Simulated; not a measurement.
## CdWO4 (P2/c): the dielectric response by several routes

Wanted: ε∞ of CdWO4 (P2/c) from perturbation theory, a sum over states and the RPA step of G0W0, with cost.

Method: linear response on LDA, plane waves, PAW.

**What was measured.**

- ε∞ 4.46 ± 0.01: xx component, along a; generalized infrared ellipsometry; 300 K; bulk crystal (polished single crystals, (001) and (010) cuts) (“Anisotropy, phonon modes, and lattice anharmonicity from dielectric function tensor analysis of monoclinic cadmium tungstate”, 2017, arxiv:1701.00813).

Report form: the programs' logs are mostly left out.

### 1. Set-up

It takes space group P2/c (No. 13, monoclinic). Conventional cell: a = 5.040 Å, b = 5.870 Å, c = 5.084 Å, α = 90.00°, β = 91.48°, γ = 90.00°. Nearest to Cd lie 6 O at 2.20 to 2.43 Å. Nearest to W lie 6 O at 1.78 to 2.15 Å. O has 2 W at 1.92 to 2.15 Å and 1 Cd at 2.20 Å nearest. O has 1 W at 1.78 Å and 2 Cd at 2.28 to 2.43 Å nearest. Farther neighbours and most contacts between anions are not listed.

The cell and positions come from the Crystallography Open Database and are kept as given unless a step says otherwise. Spin-orbit coupling is left out unless a step names it. The default PAW set here is soft_2. Its files were made with PBE.

### 2. Response to a homogeneous field

The response to a uniform field gives ε∞, a yardstick for the screening that GW builds on its mesh.

This step: dielectric response by perturbation theory, LDA, plane waves, PAW.

input.yaml reads:

```yaml
crystal:
  lattice:
    - [5.04, 0.0, 0.0]
    - [0.0, 5.8701, 0.0]
    - [-0.1309573182, 0.0, 5.0824131071]
  atoms:
    - { symbol: Cd, position: [0.5, 0.69729, 0.25] }
    - { symbol: Cd, position: [0.5, 0.30271, 0.75] }
    - { symbol: W, position: [0.0, 0.17855, 0.25] }
    - { symbol: W, position: [0.0, 0.82145, 0.75] }
    - { symbol: O, position: [0.2018, 0.0955, 0.9504] }
    - { symbol: O, position: [0.7982, 0.0955, 0.5496] }
    - { symbol: O, position: [0.7982, 0.9045, 0.0496] }
    - { symbol: O, position: [0.2018, 0.9045, 0.4504] }
    - { symbol: O, position: [0.242, 0.3703, 0.3839] }
    - { symbol: O, position: [0.758, 0.3703, 0.1161] }
    - { symbol: O, position: [0.758, 0.6297, 0.6161] }
    - { symbol: O, position: [0.242, 0.6297, 0.8839] }
kpoints:
  mp_grid: { grid: [4, 4, 4] }
hamiltonian:
  xc: lda
scf:
  occupations: { method: fixed }
dielectric: {}
```

Started as:

```
$ dft run input.yaml --threads 24 --pin off --max-ram 82944MiB --backend cuda --events-out ev --progress --plain --runs-dir out --devices 1 --max-vram 78GiB
```

Run time: 8.8 s. Hardware: 1 × NVIDIA GB200 (shared by 2 runs) with 24 threads of Arm Neoverse V2, shared host; peak memory 2.8 GiB.

Numbers from this step:

```
stated error of ε∞ : 0.021
```

One over ε∞ averages 0.20, somewhat under the quarter of exact exchange in PBE0.

High-frequency dielectric tensor:

```
5.16 0.00 0.05
0.00 4.77 0.00
0.05 0.00 5.35
```

Born effective charge (e), principal values of the symmetric part by kind of site:

| atom | atoms with these values | low | middle | high | mean |
| --- | --- | --- | --- | --- | --- |
| Cd1 | 2 | 2.66 | 2.66 | 3.45 | 2.92 |
| W3 | 2 | 5.27 | 5.62 | 7.05 | 5.98 |
| O5 | 4 | -3.80 | -2.23 | -0.96 | -2.33 |
| O9 | 4 | -4.09 | -1.36 | -0.91 | -2.12 |

In full for O9:

```
-2.38 -1.20 -0.79
-1.40 -2.27 -0.59
-1.03 -0.56 -1.71
```

### 3. Independent-particle spectrum

The independent-particle spectrum shows where the oscillator strength lies, before excitons and local fields.

This step: independent-particle optics on LDA, plane waves, PAW.

input.yaml: that of step 2 with these lines changed.

```diff
@@ -19,3 +19,3 @@
 kpoints:
-  mp_grid: { grid: [4, 4, 4] }
+  mp_grid: { grid: [6, 4, 6] }
 hamiltonian:
@@ -24,2 +24,4 @@
   occupations: { method: fixed }
-dielectric: {}
+  n_extra_bands: 103
+output:
+  optics: { e_range: [0, 25], de: 0.1, sigma: 0.2 }
```

It took 9.9 s on 1 × NVIDIA GB200 (shared by 2 runs) with 24 threads; peak memory 4.7 GiB; 77 s of CPU time.

Numbers from this step:

* ε∞ without local fields (xx, yy, zz): 6.344, 5.492, 5.802
* electrons in the f-sum (xx, yy, zz): 77.27, 77.25, 76.96
* bands in the explicit sum (the static value is completed to all bands): 161

The sum gives ε∞ = 6.34, 5.49 and 5.80 without local fields.

The ε₂ has structure finer than the step of the table below, so its rows give means over 1 eV, whole bins alone (the curve runs from 0 to 25 eV). Peaks (eV: height): xx 4.6: 13.2; yy 4.4: 7.90, 9.9: 4.66; zz 5.2: 9.53, 9.0: 4.78.

Independent particles, no local fields, Gaussian width 0.2 eV. ε₂ against photon energy; means over each step:

| photon energy (eV) | xx | yy | zz |
| --- | --- | --- | --- |
| 2 | 0 | 0 | 0 |
| 3 | 0.534 | 0.212 | 0.290 |
| 4 | 7.26 | 4.83 | 4.62 |
| 5 | 9.67 | 5.89 | 8.42 |
| 6 | 4.75 | 4.72 | 4.99 |
| 7 | 3.68 | 3.74 | 3.54 |
| 8 | 3.51 | 3.63 | 4.19 |
| 9 | 3.53 | 3.67 | 4.41 |
| 10 | 3.64 | 4.44 | 3.30 |
| 11 | 3.36 | 2.79 | 2.55 |
| 12 | 2.30 | 2.47 | 2.04 |
| 13 | 1.74 | 2.01 | 2.03 |
| 14 | 1.78 | 1.90 | 1.84 |
| 15 | 1.87 | 1.99 | 1.96 |
| 16 | 1.71 | 1.83 | 1.83 |
| 17 | 1.51 | 1.52 | 1.69 |
| 18 | 1.33 | 1.40 | 1.61 |
| 19 | 1.09 | 1.24 | 1.33 |
| 20 | 1.27 | 1.37 | 1.40 |
| 21 | 1.14 | 1.03 | 1.09 |
| 22 | 0.964 | 0.927 | 0.920 |
| 23 | 0.985 | 0.889 | 0.826 |
| 24 | 0.788 | 0.807 | 0.751 |

The loss function has structure finer than the step of the table below, so its rows give means over 1 eV, whole bins alone (the curve runs from 0 to 25 eV). Peaks (eV: height): xx 18.5: 0.818, 23.8: 1.01; yy 21.0: 0.947; zz 23.1: 0.992.

Independent particles, no local fields, Gaussian width 0.2 eV. Table of loss function by photon energy; means over each step:

| photon energy (eV) | xx | yy | zz |
| --- | --- | --- | --- |
| 2 | 0 | 0 | 0 |
| 3 | 0.00448 | 0.00282 | 0.00329 |
| 4 | 0.0361 | 0.0421 | 0.0407 |
| 5 | 0.108 | 0.117 | 0.0835 |
| 6 | 0.203 | 0.165 | 0.193 |
| 7 | 0.233 | 0.190 | 0.200 |
| 8 | 0.236 | 0.195 | 0.185 |
| 9 | 0.240 | 0.197 | 0.211 |
| 10 | 0.242 | 0.211 | 0.298 |
| 11 | 0.302 | 0.361 | 0.396 |
| 12 | 0.438 | 0.383 | 0.446 |
| 13 | 0.544 | 0.472 | 0.439 |
| 14 | 0.494 | 0.458 | 0.466 |
| 15 | 0.480 | 0.452 | 0.443 |
| 16 | 0.556 | 0.524 | 0.494 |
| 17 | 0.615 | 0.613 | 0.543 |
| 18 | 0.721 | 0.659 | 0.592 |
| 19 | 0.742 | 0.692 | 0.691 |
| 20 | 0.632 | 0.644 | 0.667 |
| 21 | 0.809 | 0.885 | 0.888 |
| 22 | 0.829 | 0.860 | 0.963 |
| 23 | 0.847 | 0.853 | 0.983 |
| 24 | 0.977 | 0.845 | 0.965 |

### 4. RPA screening from the G0W0 run

Now the one-shot GW correction: screening in the RPA, then the self-energy of the levels asked for.

This step: G0W0 on LDA, plane waves, PAW.

input.yaml: that of step 3 with these lines changed.

```diff
@@ -19,3 +19,3 @@
 kpoints:
-  mp_grid: { grid: [6, 4, 6] }
+  mp_grid: { grid: [4, 2, 4] }
 hamiltonian:
@@ -24,4 +24,7 @@
   occupations: { method: fixed }
-  n_extra_bands: 103
-output:
-  optics: { e_range: [0, 25], de: 0.1, sigma: 0.2 }
+gw:
+  n_empty_bands: 691
+  ecut_chi: 160.0
+  qp_bands: [v4, c4]
+  qp_kpoints: band_edges
+  screening: { model: contour_deformation }
```

The job ended after 39 s (1 × NVIDIA GB200 (shared by 2 runs) with 24 threads; peak memory 3.6 GiB).

This step gave:

| Property | Result |
| --- | --- |
| bands summed | 749 |
| RPA ε∞ on this mesh (eigenvalues) | 4.687, 5.022, 5.229 |
| plane waves in the screening matrix | 685 |
| G0W0 gap on the mesh | 4.491 eV |
| k of the valence top | 0, -0.5, 0 |
| k of the conduction bottom | 0, -0.5, 0 |
| starting gap on the mesh | 2.974 eV |
| least direct G0W0 gap on the computed points | 4.491 eV |

The gap on the mesh goes from 2.97 eV to 4.49 eV, a correction of +1.52 eV. Between the two edge states, bare exchange in place of the xc potential would open the gap by 10.37 eV, and correlation takes back 8.85 eV.

Mean over the mesh in bins of 0.25 1/Å. The static inverse dielectric function, diagonal by length of q+G:

| length of q+G (Å⁻¹) | static inverse dielectric function, diagonal |
| --- | --- |
| 0.31 | 0.215 |
| 0.57 | 0.262 |
| 0.77 | 0.302 |
| 1.03 | 0.365 |
| 1.25 | 0.422 |
| 1.48 | 0.482 |
| 1.74 | 0.546 |
| 1.99 | 0.606 |
| 2.25 | 0.659 |
| 2.50 | 0.705 |
| 2.76 | 0.745 |
| 3.01 | 0.779 |
| 3.26 | 0.808 |
| 3.51 | 0.832 |
| 3.76 | 0.852 |
| 4.00 | 0.870 |
| 4.26 | 0.886 |
| 4.50 | 0.900 |
| 4.75 | 0.913 |
| 5.00 | 0.924 |
| 5.25 | 0.935 |
| 5.50 | 0.944 |
| 5.75 | 0.952 |
| 6.00 | 0.959 |
| 6.25 | 0.965 |
| 6.43 | 0.969 |

### 5. The values together

Times are wall times on 1 × NVIDIA GB200 (shared by 2 runs) with 24 threads of Arm Neoverse V2, shared host, good to a factor of about two.

| method | mesh | ε∞, low | middle | high | mean | time |
| --- | --- | --- | --- | --- | --- | --- |
| perturbation theory (local fields and xc kernel) | 4×4×4 (response on 64 points) | 4.77 | 5.14 | 5.36 | 5.09 | 8.8 s |
| sum over states (no local fields) | 6×4×6 | 5.49 | 5.80 | 6.34 | 5.88 | 9.9 s |
| RPA with local fields, on the GW mesh | 4×2×4 | 4.69 | 5.02 | 5.23 | 4.98 | 39 s |

### 6. Outcome

| Item | Value |
| --- | --- |
| perturbation theory (local fields and xc kernel) | 4.77, 5.14, 5.36 |
| sum over states (no local fields) | 5.49, 5.80, 6.34 |
| RPA with local fields, on the GW mesh | 4.69, 5.02, 5.23 |

What this shows: Mean Born effective charge: Cd1 2.92, W3 5.98, O5 -2.33, O9 -2.12 e. The ε₂ (xx) has its highest peak at 4.6 eV. The most distinct maxima of the loss function (xx) lie at 18.5 and 23.8 eV, the highest at 23.8 eV. The sum without local fields gives 5.88 in the mean against 5.09 by perturbation theory; local fields lower ε∞ and the xc kernel gives part of it back, though the sum also carries the error of its own mesh. The RPA values on the 4×2×4 mesh average 0.98 times those of perturbation theory (means 4.98 and 5.09). Without the xc kernel RPA should lie a little lower, and the mean does, by little. Against experiment, the principal values 4.77, 5.14 and 5.36 of the first method stand beside the measured 4.46 ± 0.01 (xx component, along a, 2017). LDA usually puts the gap too low, which tends to raise ε∞. Ions are clamped, so the lattice part of the static constant is not in these numbers.

[Paths, hosts, dates, memory and timing lines, banners, echoed tables and standing remarks are left out of the program output.]

[Logs are printed without paths, hosts, clocks, repeated set-up lines and the standing remarks that a program may print on its own settings, such as how far it seeks lower states.]

[Runs of the session that timed out or met a known fault of the program may be left out.]

[Cells called generated may have been cut or substituted from an entry of the Crystallography Open Database or the Materials Project.]

[Hosts, paths, dates, database ids (printed as entryN), source tags and the programs' standing remarks are cut or masked in the printed files.]
